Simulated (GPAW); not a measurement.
## KTaO3: what the settings do to the optical spectrum

Settings are changed, step by step, from a base run on KTaO3.

Method: DFT, PBE, plane-wave PAW (GPAW data sets), scalar-relativistic, RPA, optical limit, in GPAW 26.7.0.

Most raw output is cut from this account.

## 1. The starting structure

It takes space group Pm-3m (No. 221, cubic). Conventional cell: a = 3.988 Å, b = 3.988 Å, c = 3.988 Å, α = 90.00°, β = 90.00°, γ = 90.00°. Ta has 6 O at 1.99 Å nearest. K has 12 O at 2.82 Å nearest. Nearest to O lie 2 Ta at 1.99 Å and 4 K at 2.82 Å. Farther neighbours and most contacts between anions are not listed.

As a file:

```xyz
5
Lattice="3.9883 0.0000 0.0000 0.0000 3.9883 0.0000 0.0000 0.0000 3.9883" Properties=species:S:1:pos:R:3 pbc="T T T"
Ta    0.0000    0.0000    0.0000
K     1.9942    1.9942    1.9942
O     0.0000    0.0000    1.9942
O     0.0000    1.9942    0.0000
O     1.9942    0.0000    0.0000
```

## 2. Bands for the response

The response needs many more empty bands than the density does.

This step: DFT, PBE, plane-wave PAW (GPAW data sets), scalar-relativistic, bands at fixed density (GPAW 26.7.0).

nscf.py

```python
from ase.dft.bandgap import bandgap
from gpaw import GPAW, FermiDirac

calc = GPAW('gs.gpw').fixed_density(kpts={'size': (8, 8, 8), 'gamma': True}, nbands=62, convergence={'bands': 56},
                                    occupations=FermiDirac(0.001), txt='nscf.txt')
print('gap (eV)', bandgap(calc, output=None)[0])
print('direct gap (eV)', bandgap(calc, direct=True, output=None)[0])
print('top band over the Fermi level (eV)', min(calc.get_eigenvalues(kpt=k)[55] for k in range(len(calc.get_ibz_k_points()))) - calc.get_fermi_level())
calc.write('full.gpw', mode='all')
```

The run is started by

```console
OMP_NUM_THREADS=1 python nscf.py
```

Wall time 99 s (1 thread of Arm Neoverse V1, shared host); peak memory 0.25 GiB.

Numbers from this step:

* gap on the k-mesh: 2.181 eV
* direct gap on the mesh: 2.803 eV

## 3. Dielectric function, RPA

Local fields let the induced charge screen the field inside the cell, which as a rule lowers ε, most along directions where the density is uneven.

This step: DFT, PBE, plane-wave PAW (GPAW data sets), scalar-relativistic, RPA, optical limit (GPAW 26.7.0).

df.py

```python
from gpaw.response.df import DielectricFunction

df = DielectricFunction('full.gpw', frequencies={'type': 'nonlinear', 'domega0': 0.03, 'omega2': 8},
                        ecut=70,
                        eta=0.12,
                        nbands=56,
                        txt='df.txt')
for direction in ['x']:
    df.get_dielectric_function(xc='RPA', direction=direction, filename=f'df_{direction}.csv')
```

The run is started by

```console
OMP_NUM_THREADS=1 python df.py
```

Elapsed: 21 s, on 1 thread; peak memory 0.44 GiB.

This step gave:

- electronic dielectric constant ε∞, mean over x, y and z (by symmetry where fewer were run): 4.723
- main peak of Im epsilon, first axis: 5.114 eV

The Im ε, E ∥ x has structure finer than the step of the table below, so its rows give means over 0.5 eV, whole bins alone (the curve runs from 0 to 14.0 eV). Peaks (eV: height): 3.94: 6.11, 5.12: 6.72, 5.97: 6.04, 8.21: 2.84, 10.38: 5.46.

Values under the direct gap are tails of Lorentzian lines. Im ε, E ∥ x against photon energy; means over each step:

photon energy (eV), Im ε, E ∥ x and a bar:
```
      0.5       0.01 
      1.0       0.03 
      1.5       0.06 
      2.0       0.10 
      2.5       0.29 ##
      3.0       1.47 ########
      3.5       1.92 ###########
      4.0       5.15 ############################
      4.5       2.30 #############
      5.0       5.27 #############################
      5.5       3.73 #####################
      6.0       5.43 ##############################
      6.5       2.79 ###############
      7.0       1.00 #####
      7.5       1.43 ########
      8.0       2.06 ###########
      8.5       2.24 ############
      9.0       3.83 #####################
      9.5       3.89 #####################
     10.0       3.94 ######################
     10.5       4.65 ##########################
     11.0       2.37 #############
     11.5       1.70 #########
     12.0       1.59 #########
     12.5       1.52 ########
     13.0       1.73 #########
     13.5       1.85 ##########
```

## 4. ALDA kernel with scissors of 2 eV

ALDA on top of RPA lets exchange and correlation respond too.

This step: DFT, PBE, plane-wave PAW (GPAW data sets), scalar-relativistic, linear-response TDDFT with the ALDA kernel, optical limit (GPAW 26.7.0).

Changes to df.py since step 3:

```diff
@@ -6,4 +6,5 @@
                         nbands=56,
+                        eshift=2,
                         txt='df.txt')
 for direction in ['x']:
-    df.get_dielectric_function(xc='RPA', direction=direction, filename=f'df_{direction}.csv')
+    df.get_dielectric_function(xc='ALDA', direction=direction, filename=f'df_{direction}.csv')
```

The run is started by

```console
OMP_NUM_THREADS=1 python df.py
```

The job ended after 27 s (1 thread; peak memory 1.1 GiB).

Read-outs, printed or worked out from the files:

| Quantity | Value |
| --- | --- |
| electronic dielectric constant ε∞, mean over x, y and z (by symmetry where fewer were run) | 3.985 |
| main peak of Im epsilon, first axis | 7.103 eV |

The runs together. Im ε against photon energy; read off at these points:

```csv
photon energy (eV),base run,ALDA kernel with scissors of 2 eV
0.000,0,0
0.250,0.00691,0.00245
0.500,0.0141,0.00494
0.750,0.0220,0.00751
1.000,0.0309,0.0102
1.250,0.0417,0.0131
1.500,0.0552,0.0162
1.750,0.0734,0.0197
2.000,0.100,0.0236
2.250,0.145,0.0280
2.500,0.246,0.0332
2.750,0.658,0.0395
3.000,1.57,0.0471
3.250,1.64,0.0568
3.500,1.61,0.0696
3.750,3.93,0.0873
3.936,6.11,0.106
4.000,5.94,0.114
4.250,3.32,0.160
4.500,1.90,0.264
4.750,3.18,0.689
5.000,5.67,1.63
5.125,6.72,1.98
5.250,5.14,1.70
5.500,3.12,1.69
5.750,4.43,4.14
5.918,5.82,6.29
5.969,6.03,6.28
6.000,6.00,6.11
6.250,4.81,3.42
6.500,2.47,2.02
6.750,1.52,3.44
7.000,0.870,6.06
7.097,0.784,7.02
7.250,0.876,5.31
7.500,1.53,3.23
7.750,1.69,4.74
8.000,1.82,6.16
8.250,2.74,4.71
8.500,1.93,2.36
8.750,2.76,1.44
9.000,3.94,0.839
9.218,4.28,0.829
9.250,4.26,0.872
9.500,3.88,1.54
9.750,3.53,1.69
10.000,4.04,1.84
10.250,4.47,2.76
10.376,5.46,2.09
10.500,5.07,1.98
10.750,3.09,2.82
11.000,2.33,4.09
11.250,1.99,4.44
11.500,1.61,4.12
11.750,1.73,3.82
12.000,1.56,4.17
12.250,1.58,4.55
12.500,1.45,5.04
12.750,1.53,3.05
13.000,1.72,2.38
13.250,2.00,2.02
13.500,1.71,1.71
13.750,2.01,1.83
```

ε∞ goes from 4.72 to 3.99 and the main peak goes from 5.11 to 7.10 eV, at about the same cost with the bands' step included (this step alone took 27 s, against 21 s). Kernel and scissors change together here, so their effects are mixed.

## 5. Results

| Quantity | Value |
| --- | --- |
| electronic dielectric constant ε∞, mean over x, y and z (by symmetry where fewer were run) (RPA) | 4.72 |
| main peak of Im epsilon, first axis | 5.11 eV |

**Reading.** ε∞ moves in “ALDA kernel with scissors of 2 eV” (-16 %). On the mesh the gap is 2.18 eV and the least direct gap 2.80 eV, so on this mesh the band edges lie at different points. In the base spectrum excitons and phonon-assisted transitions are missing; PBE gaps are as a rule too small, which pulls the onset down and ε∞ up. Spin-orbit coupling is left out although heavy atoms are present. The sum runs over mesh points, so small or evenly spaced maxima can still be ripples of the mesh. In this version of GPAW the matrix elements of the optical limit are incomplete, which can lower ε − 1 by up to a tenth where first-row anions or d states rule, and shift it by more in d metals.

[Machine, clock and banner lines and Python warnings are left out of the logs.]

[Logs are printed without paths, hosts, clocks, repeated set-up lines and the standing remarks that a program may print on its own settings, such as how far it seeks lower states.]

[Hosts, paths, dates, database ids (printed as entryN), source tags and the programs' standing remarks are cut or masked in the printed files.]
